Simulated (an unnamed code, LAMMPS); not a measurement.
## Convergence of a linear-scaling basis for Li+ FSI- in tetrahydrofuran and dimethoxyethane and dimethyl sulfoxide at 490 K (193 atoms)

Aim: test how closely localised support functions follow the reference on Li+ FSI- in tetrahydrofuran and dimethoxyethane and dimethyl sulfoxide at 490 K (193 atoms), and at what cost. A setting counts as converged where the r.m.s. difference of forces stays under 1 % of the r.m.s. force.

Program: the unnamed code. Level of theory: Kohn-Sham DFT, PBE+D3(BJ), PAW (set soft_2), plane waves. Results are calculated unless marked as measured.

### 1. The structure

The cell holds 193 atoms: 36 C, 35 O, 88 H, 14 S, 5 N, 10 F and 5 Li. Its edges and angles: a = 13.884 Å, b = 13.884 Å, c = 13.884 Å, α = 90.0°, β = 90.0°, γ = 90.0°. 3 tetrahydrofuran, 4 dimethoxyethane, 4 dimethyl sulfoxide, 5 Li+, 5 FSI- placed at random, at 1.13 g/cm³; overlaps pushed apart, then 10 ps at 550 K with Joung-Cheatham ions (J. Phys. Chem. B 112, 9020 (2008)); MMFF94 bonds, angles, torsions, charges and radii (Halgren, J. Comput. Chem. 17, 490 (1996)) in harmonic and 12-6 forms; charges of ions scaled by 0.8. Snapshot after 30 ps at 490 K and fixed volume.

What the set-up can't give: The network of contacts between molecules at the start is that of the classical potential that made the cell, and needn't be the one that DFT or experiment would give. The density was typed from a rule of thumb and may lie off the real one at this temperature. Sampling is at Γ alone, for a cell whose shortest periodic width is 14 Å.

### 2. Making the structure

A classical potential makes the cell.

This step: classical MD, Joung-Cheatham ions (J. Phys. Chem. B 112, 9020 (2008)); MMFF94 bonds, angles, torsions, charges and radii (Halgren, J. Comput. Chem. 17, 490 (1996)) in harmonic and 12-6 forms; charges of ions scaled by 0.8 (LAMMPS 22 Jul 2025 - Update 4).

File in.lmp:

```
# Li+ FSI- in tetrahydrofuran and dimethoxyethane and dimethyl sulfoxide
units real
atom_style full
boundary p p p
bond_style harmonic
angle_style harmonic
dihedral_style opls
improper_style harmonic
special_bonds lj 0 0 0.5 coul 0 0 0.75
read_data data.lmp
neigh_modify delay 0 every 1 check yes one 4000
comm_modify cutoff 12.0
timestep 0.5
thermo_style custom step time temp pe press density
thermo_modify norm yes
# push overlapping molecules apart
pair_style soft 2.6
pair_coeff * * 0.0
variable a equal ramp(1,60)
fix ad all adapt 1 pair soft a * * v_a
velocity all create 550 768022 mom yes dist gaussian
fix lim all nve/limit 0.03
fix lan all langevin 550 550 50 768023 zero yes
thermo 1000
run 3000 post no
unfix ad
pair_style lj/cut/coul/long 9.0
pair_modify mix arithmetic tail yes
pair_coeff 1 1 0.0678 3.3680   # C
pair_coeff 2 2 0.0763 3.0430   # O
pair_coeff 3 3 0.0216 2.5400   # H
pair_coeff 4 4 0.2681 3.6400   # S
pair_coeff 5 5 0.0763 2.9870   # O
pair_coeff 6 6 0.0721 3.5530   # N
# [... 22 lines left out ...]
compute msd all msd com yes
thermo 7500
fix md all nvt temp 490 490 100
run 30000 post no
print "== T490: mean square displacement over the hold $(c_msd[4]:%.2f) A^2"
unfix md
uncompute msd
write_dump all custom T490.dump id type xs ys zs modify sort id
```

The run is started by

```
$ lmp -in in.lmp -log none -nocite
```

Numbers of over 12 decimals in the logs are rounded to 6 here.

The log of the run:

```text
LAMMPS (22 Jul 2025 - Update 4)
Reading data file ...
  orthogonal box = (0 0 0) to (13.88434 13.88434 13.88434)
  193 atoms
  orthogonal box = (0 0 0) to (13.88434 13.88434 13.88434)
  175 bonds
  304 angles
  261 dihedrals
   Step          Time           Temp          PotEng         Press         Density
         0   0              550            0.59044605    -1467.9457      1.1320008
      1000   500            490.18674      1.9203947     -48.188745      1.1320008
      2000   1000           492.90749      1.9121477      4168.4844      1.1320008
      3000   1500           489.93535      1.7794759     -532.6921       1.1320008
3000 steps with 193 atoms
PPPM initialization ...
  G vector (1/distance) = 0.29340404
  grid = 8 8 8
  estimated relative force accuracy = 2.7427066e-05
   Step          Time           Temp          PotEng         Press         Density
[... 14 lines left out ...]
      2000   1000           538.31507     -2.3629915      2327.1742      1.1320008
2000 steps with 193 atoms
   Step          Time           Temp          PotEng         Press         Density
      2000   1000           538.31507     -2.3629915      2327.1742      1.1320008
[... 5 lines left out ...]
10000 steps with 193 atoms
   Step          Time           Temp          PotEng         Press         Density
[... 4 lines left out ...]
5000 steps with 193 atoms
   Step          Time           Temp          PotEng         Press         Density
[... 2 lines left out ...]
     30000   29000          452.37331     -2.4565085     -7987.2359      1.1320008
     37500   36500          496.68295     -2.3746175     -4189.8783      1.1320008
     45000   44000          538.24414     -2.3237588      2074.2166      1.1320008
     47000   46000          518.02643     -2.5750204     -8376.591       1.1320008
30000 steps with 193 atoms
== T490: mean square displacement over the hold 31.58 A^2
```

The input also reads data.lmp (atoms, bonds and types; not printed here).

### 3. Plane-wave single point

The first run uses the default basis; a harder plane-wave run follows as the reference for the support functions.

File input.yaml:

```yaml
crystal:
  lattice:
    - [13.88434, 0.0, 0.0]
    - [0.0, 13.88434, 0.0]
    - [0.0, 0.0, 13.88434]
  atoms:
    - { symbol: C, position: [0.83487, 0.44072, 0.66284] }
    - { symbol: O, position: [0.91098, 0.47771, 0.72095] }
    - { symbol: C, position: [0.99293, 0.49105, 0.65853] }
    - { symbol: C, position: [0.06527, 0.55012, 0.71409] }
    - { symbol: O, position: [0.07988, 0.50668, 0.80852] }
    - { symbol: C, position: [0.15993, 0.43058, 0.80863] }
    - { symbol: H, position: [0.80661, 0.49136, 0.61091] }
    - { symbol: H, position: [0.77672, 0.4146, 0.70955] }
    - { symbol: H, position: [0.86098, 0.37986, 0.63109] }
    - { symbol: H, position: [0.01881, 0.42331, 0.64653] }
    - { symbol: H, position: [0.9697, 0.5253, 0.59054] }
    - { symbol: H, position: [0.04187, 0.62203, 0.72208] }
    - { symbol: H, position: [0.13807, 0.55513, 0.67934] }
    - { symbol: H, position: [0.21896, 0.45642, 0.7735] }
    - { symbol: H, position: [0.17338, 0.40991, 0.88407] }
    - { symbol: H, position: [0.12912, 0.36271, 0.77445] }
    - { symbol: C, position: [0.59202, 0.96705, 0.1529] }
    - { symbol: O, position: [0.49697, 0.93712, 0.12547] }
    - { symbol: C, position: [0.42866, 0.9429, 0.2036] }
    - { symbol: C, position: [0.45309, 0.86298, 0.27724] }
    - { symbol: O, position: [0.52396, 0.89111, 0.347] }
    - { symbol: C, position: [0.52347, 0.8206, 0.42514] }
    - { symbol: H, position: [0.60246, 0.99918, 0.22711] }
    - { symbol: H, position: [0.62115, 0.01708, 0.09478] }
    - { symbol: H, position: [0.63604, 0.90843, 0.15558] }
    - { symbol: H, position: [0.44415, 0.01718, 0.23671] }
    - { symbol: H, position: [0.35756, 0.93507, 0.17297] }
    - { symbol: H, position: [0.48435, 0.79634, 0.24208] }
    - { symbol: H, position: [0.38329, 0.84788, 0.315] }
    - { symbol: H, position: [0.50818, 0.74794, 0.40804] }
    - { symbol: H, position: [0.59306, 0.82387, 0.45578] }
    - { symbol: H, position: [0.48237, 0.84374, 0.49384] }
    [... 155 atom lines left out ...]
    - { symbol: F, position: [0.2178, 0.19047, 0.42192] }
    - { symbol: Li, position: [0.88793, 0.80556, 0.17557] }
    - { symbol: Li, position: [0.93421, 0.51346, 0.86268] }
    - { symbol: Li, position: [0.96802, 0.87313, 0.6517] }
    - { symbol: Li, position: [0.40051, 0.82787, 0.88603] }
    - { symbol: Li, position: [0.62685, 0.84953, 0.67588] }
kpoints:
  mp_grid: { grid: [1, 1, 1] }
hamiltonian:
  xc: pbe
  dispersion: d3bj
scf:
  occupations: { method: fermi_dirac, width: 0.025 }
output:
  forces: true
  stress: true
  populations: true
  dos:
    method: { smearing: { sigma: 0.1 } }
    de: 0.1
    projected: { site_lists: { C: [C], F: [F], H: [H], Li: [Li], "N": ["N"] } }
  eigenvalues: true
  write_density: true
  write_potential: true
  volumetric_format: npy
```

The run is started by

```
$ dft run input.yaml --threads 8 --pin off --max-ram 15872MiB --backend cpu --events-out ev --progress --plain --runs-dir out
```

The log of the run:

```text
Engine: dft, x86_64-unknown-linux-gnu
Pseudopotentials: kind: paw
Pseudopotential: C, paw, valence charge 4, recommended cutoff 420 eV (normal), C.paw
Pseudopotential: O, paw, valence charge 6, recommended cutoff 420 eV (normal), O.paw
Pseudopotential: H, paw, valence charge 1, recommended cutoff 420 eV (normal), H.paw
Pseudopotential: S, paw, valence charge 6, recommended cutoff 420 eV (normal), S.paw
Pseudopotential: N, paw, valence charge 5, recommended cutoff 420 eV (normal), N.paw
Pseudopotential: F, paw, valence charge 7, recommended cutoff 420 eV (normal), F.paw
Pseudopotential: Li, paw, valence charge 3, recommended cutoff 420 eV (normal), Li.paw
[... 5 lines on functional and potentials left out ...]
Crystal: 193 atoms, lattice volume = 2676.552 Å³
Basis set: ecut = 420 eV, 52299 PW (Γ), exchange–correlation on 192×192×192 points (8 copies of the dense FFT grid, shifted against one another)
Bands: 511, of which v1, the nominal top of the filled ones, is band 318 counted from 1 (317 counted from 0)
Symmetry: 1 space group operations
Space group: P1 (ITA 1), of the structure as read, at distance tolerance 1.4e-4 Å
k-points: 1
[... 15 lines on functional and potentials left out ...]
Initial density: superposition of atomic densities (neutral atoms: chi_scale 0, normalization atom), corrected by the library's trained network
Initial wavefunctions: pseudopotential atomic-orbital guess
Functional: x = pbe(κ = 0.804, μ = 0.219515), c = pbe(β = 0.066725)
SCF iter   1: F=—  HF=-53936.751493 eV  |F-HF|=—  |Δ(HF+E_count)|=         —  Δρ=6.46e-3  dr2=2.29e0  ethr=1.77e-3  ⟨swp⟩=6.0  Hψ=2491  notcnv=0  defer=73
preconditioner: auto → Resta (q_TF=auto, 2.147 Å⁻¹)  ε∞=2.3  [insulator: Δε(μ)=4.136 eV  Ē_g=15.183 eV  σ=0.025 eV  W_gap=1.00  n_scr=460 (ndim 8)  ℏωp=17.6 eV  f_vac=0.355  D(μ)=0.00/eV (n_scr^D=0)  ε∞_Penn≈2.3]
SCF iter   2: F=—  HF=-53936.033912 eV  |F-HF|=—  |Δ(HF+E_count)|=   7.18e-1  Δρ=3.52e-3  dr2=5.45e-1  ethr=3.60e-4  ⟨swp⟩=3.0  Hψ=662  notcnv=0  defer=185
SCF iter   3: F=—  HF=-53935.910443 eV  |F-HF|=—  |Δ(HF+E_count)|=   1.23e-1  Δρ=1.91e-3  dr2=1.90e-1  ethr=8.57e-5  ⟨swp⟩=5.0  Hψ=635  notcnv=0  defer=185
SCF iter   4: F=—  HF=-53935.848155 eV  |F-HF|=—  |Δ(HF+E_count)|=   6.23e-2  Δρ=8.20e-4  dr2=2.69e-2  ethr=2.98e-5  ⟨swp⟩=2.0  Hψ=880  notcnv=0  defer=189
SCF iter   5: F=—  HF=-53935.841268 eV  |F-HF|=—  |Δ(HF+E_count)|=   6.89e-3  Δρ=4.77e-4  dr2=5.94e-3  ethr=4.24e-6  ⟨swp⟩=2.0  Hψ=625  notcnv=0  defer=189
SCF iter   6: F=—  HF=-53935.840274 eV  |F-HF|=—  |Δ(HF+E_count)|=   9.94e-4  Δρ=1.84e-4  dr2=8.78e-4  ethr=9.34e-7  ⟨swp⟩=2.0  Hψ=622  notcnv=0  defer=189
SCF iter   7: F=—  HF=-53935.840249 eV  |F-HF|=—  |Δ(HF+E_count)|=   2.45e-5  Δρ=6.55e-5  dr2=1.30e-4  ethr=1.38e-7  ⟨swp⟩=2.0  Hψ=622  notcnv=0  defer=189
SCF iter   8: F=—  HF=-53935.840250 eV  |F-HF|=—  |Δ(HF+E_count)|=   2.27e-7  Δρ=2.99e-5  dr2=2.57e-5  ethr=2.04e-8  ⟨swp⟩=2.0  Hψ=622  notcnv=0  defer=189
SCF iter   9: F=—  HF=-53935.842772 eV  |F-HF|=—  |Δ(HF+E_count)|=   2.52e-3  Δρ=1.05e-5  dr2=3.78e-6  ethr=4.05e-9  ⟨swp⟩=2.0  Hψ=640  notcnv=0  defer=189
SCF iter  10: F=—  HF=-53935.842773 eV  |F-HF|=—  |Δ(HF+E_count)|=   7.97e-7  Δρ=4.39e-6  dr2=6.89e-7  ethr=5.94e-10  ⟨swp⟩=2.0  Hψ=615  notcnv=0  defer=189
SCF iter  11: F=—  HF=-53935.842773 eV  |F-HF|=—  |Δ(HF+E_count)|=   1.01e-7  Δρ=2.44e-6  dr2=1.72e-7  ethr=1.08e-10  ⟨swp⟩=2.0  Hψ=622  notcnv=0  defer=189
SCF iter  12: F=-53935.842773 eV  HF=-53935.842773 eV  |F-HF|=7.01e-9  |Δ(HF+E_count)|=   9.55e-9  Δρ=9.59e-7  dr2=2.61e-8  ethr=1.57e-11  ⟨swp⟩=20.0  Hψ=4407  notcnv=0
SCF 1 converged in 12 iterations: F = -53935.842773 eV  dr2 = 2.61e-8
  greatest PAW one-centre occupation: 1.000 electrons in one spin orbital (limit 2), on the Li atom at site 189 (counted from 0), in its partial waves of l = 0
WARN: The output density's exchange-correlation potential varies sharply where the density is thin. Do not read a vacuum level from v_tot or v_xc, or from such a field of the output density. On a cell that repeats whose density bears no net charge and no dipole along the vacuum's axis use v_es (v_loc + v_h of the components); [...]
SCF converged after 12 iterations
Free energy (F): -53935.842773 eV
Harris-Foulkes:  -53935.842773 eV  (|F-HF|=7.01e-9)
Internal energy: -53935.842773 eV  (E = F + TS)
E sigma→0 (E₀):  -53935.842773 eV
Fermi energy:    0.906580 eV
--- Per-component energies (eV) ---
  E_band       = -6154.702541
  E_kinetic    = 15098.719444
  E_local      = -69596.188371  (includes V_loc(G=0)·N_el)
  E_nonlocal   = 3980.113000
  E_hartree    = 27992.814728
  E_xc         = -7616.186810
  E_vxc        = -9157.264560  (∫ρ·V_xc dr)
  E_paw        = -20322.953727  (= ΣΔE_a)
  E_vpaw       = -2465.700981  (= ΣTr[D̂ρ^β])
  E_aug_tail   = -0.014414  (compensation charges beyond the density's cutoff)
  E_ewald      = -3462.066289
  E_disp       = -10.080336  (pairwise vdW)
  E_smearing   = -0.000000  (= −TS)
  E_closure    = -0.000000  (closes the sum)
  Σ components = -53935.842773   (vs F -53935.842773, Δ=0.00e0)
--- Forces (eV/Å), atoms counted from 1 ---
  atom   1  C     -1.17586696     0.97145136     2.17895975
  atom   2  O     -0.45221891     0.81339010    -0.02679036
  atom   3  C     -0.66341732     2.35615451     0.84801447
  atom   4  C      1.72962794    -1.57208468    -0.05364797
  atom   5  O      1.12801874    -0.55135220     0.02723748
  atom   6  C     -4.75274892    -1.34474421     1.01572894
  atom   7  H     -0.07875190     0.51002835    -0.36752675
  atom   8  H     -0.12071678     0.41989312     0.24351142
  atom   9  H      0.90052874    -2.39358170    -1.87444076
  atom  10  H      1.30293222    -2.70206825    -0.96235999
  atom  11  H      0.20746750     0.00965841     0.17045095
  atom  12  H     -0.61701840     1.39659015     0.58771551
  atom  13  H     -0.72992974    -0.15787554    -0.14985202
  atom  14  H      2.40236659     1.07262559    -1.33486320
[...]
atom 192  Li     0.15285523    -0.17248260     0.33987561
  atom 193  Li     0.04543087    -0.06086729    -0.05347791
  max |Σ_I F_I| component: 8.53e-5 eV/Å
--- Stress (GPa, compression-positive) ---
        0.550487      -0.141361      -0.008273
       -0.141361       0.316193       0.012023
       -0.008272       0.012023       0.791817
  P = ⅓ Tr σ = 0.5528 GPa (5.528 kbar)
--- Band table (eV) ---
  k-point 0: bands = ["-45.9467", "-45.5517", "-45.2566", "-45.1213", [... 495 levels ...], "9.4126", "9.4230", "9.4504", "9.4628", "9.5134", "9.5458", "9.5725", "9.6279", "9.6401", "9.6544", "9.6809", "9.7034"]
--- Löwdin populations: 193 sites ---
  site symbol       q [e]
     0      C      4.2556
     1      O      6.3789
     2      C      4.0760
[...]
192     Li      2.2269
  spilling = 0.017090 (of n_electrons = 636.000000)
```

Elapsed: 12 s, on 8 threads of AMD EPYC 9R45, shared host; peak memory 4 GiB; 85 s of CPU time.

In the SCF lines HF is the Harris–Foulkes energy and dr2 the Hartree energy of the density residual, in eV; the loop may stop once dr2 is under the threshold and the program's other checks hold. Hψ counts applications of the Hamiltonian.

The program notes that the exchange-correlation potential is rough where the density is thin.

The run gave:

```
free energy                                      : -53935.8428 eV
free energy per atom                             : -279.4603 eV/atom
SCF cycles                                       : 12
pressure                                         : 0.5528 GPa
r.m.s. force component                           : 1.183 eV/Å
longest force                                    : 6.967 eV/Å
Fermi energy                                     : 0.9066 eV
gap (highest filled to lowest empty level) : 2.454 eV
spilling of the projection                       : 0.01709
```

The r.m.s. force component of 1.2 eV/Å and the pressure of 0.55 GPa set the scale for the differences below.

### 4. Plane waves at 750 eV (750 eV)

A harder cutoff gives the support functions a reference with less basis error.

input.yaml, the sections that differ from step 3:

```yaml
output:
  forces: true
  eigenvalues: true
basis:
  ecutwfc: "750 eV"
# crystal, kpoints, hamiltonian, scf: as in step 3
```

The log of the run:

```text
[...]
Crystal: 193 atoms, lattice volume = 2676.552 Å³
Basis set: ecut = 750 eV, 124487 PW (Γ), exchange–correlation on 250×250×250 points (8 copies of the dense FFT grid, shifted against one another)
Bands: 511, of which v1, the nominal top of the filled ones, is band 318 counted from 1 (317 counted from 0)
Symmetry: 1 space group operations
[...]
k-points: 1
[...]
SCF iter   1: F=—  HF=-53937.491816 eV  |F-HF|=—  |Δ(HF+E_count)|=         —  Δρ=6.52e-3  dr2=2.30e0  ethr=1.77e-3  ⟨swp⟩=6.0  Hψ=2495  notcnv=0  defer=82
[...]
SCF iter   3: F=—  HF=-53936.641735 eV  |F-HF|=—  |Δ(HF+E_count)|=   1.26e-1  Δρ=1.90e-3  dr2=1.89e-1  ethr=8.61e-5  ⟨swp⟩=5.0  Hψ=635  notcnv=0  defer=42
automatic band count: iteration 3 solves 368 bands in place of 511: the levels show a gap, and the empty bands left out lie too high to hold charge; the band table lists the bands solved (type scf.n_extra_bands for more)
SCF iter   4: F=—  HF=-53936.578988 eV  |F-HF|=—  |Δ(HF+E_count)|=   6.27e-2  Δρ=8.15e-4  dr2=2.64e-2  ethr=2.96e-5  ⟨swp⟩=3.0  Hψ=717  notcnv=0  defer=46
SCF iter   5: F=—  HF=-53936.572344 eV  |F-HF|=—  |Δ(HF+E_count)|=   6.64e-3  Δρ=4.83e-4  dr2=6.01e-3  ethr=4.15e-6  ⟨swp⟩=2.0  Hψ=626  notcnv=0  defer=46
[...]
SCF iter  11: F=—  HF=-53936.568451 eV  |F-HF|=—  |Δ(HF+E_count)|=   9.15e-8  Δρ=2.31e-6  dr2=1.57e-7  ethr=1.01e-10  ⟨swp⟩=2.0  Hψ=622  notcnv=0  defer=46
SCF iter  12: F=-53936.568451 eV  HF=-53936.568451 eV  |F-HF|=7.70e-9  |Δ(HF+E_count)|=   6.14e-9  Δρ=9.59e-7  dr2=2.56e-8  ethr=1.57e-11  ⟨swp⟩=16.0  Hψ=1724  notcnv=0
SCF 1 converged in 12 iterations: F = -53936.568451 eV  dr2 = 2.56e-8
[...]
SCF converged after 12 iterations
Free energy (F): -53936.568451 eV
[...]
Internal energy: -53936.568451 eV  (E = F + TS)
E sigma→0 (E₀):  -53936.568451 eV
Fermi energy:    0.906492 eV
[...]
Σ components = -53936.568451   (vs F -53936.568451, Δ=0.00e0)
--- Forces (eV/Å), atoms counted from 1 ---
  atom   1  C     -1.18141576     0.96689309     2.17468216
  atom   2  O     -0.45196565     0.81122613    -0.02790608
  atom   3  C     -0.66512884     2.34974568     0.83788844
  atom   4  C      1.73702337    -1.56127468    -0.05433175
[...]
atom 193  Li     0.04552680    -0.06075933    -0.05364328
  max |Σ_I F_I| component: 6.56e-5 eV/Å
--- Band table (eV) ---
[...]
```

Elapsed: 16 s, on 8 threads; peak memory 8.2 GiB.

Forces differ from the reference by 4.6 meV/Å r.m.s., 0.39 % of their size, within a tolerance of 1 %; the energy by -3.8 meV/atom.

[end of part 1 of 4]

[Logs are printed without paths, hosts, clocks, repeated set-up lines and the standing remarks that a program may print on its own settings, such as how far it seeks lower states.]

[Hosts, paths, dates, database ids (printed as entryN), source tags and the programs' standing remarks are cut or masked in the printed files.]

[The MMFF94 radii named for the starting cell were scaled by 0.96; in molecules described by MMFF94, hydrogen bound to N, O or S took a small fixed 12-6 site in their place.]
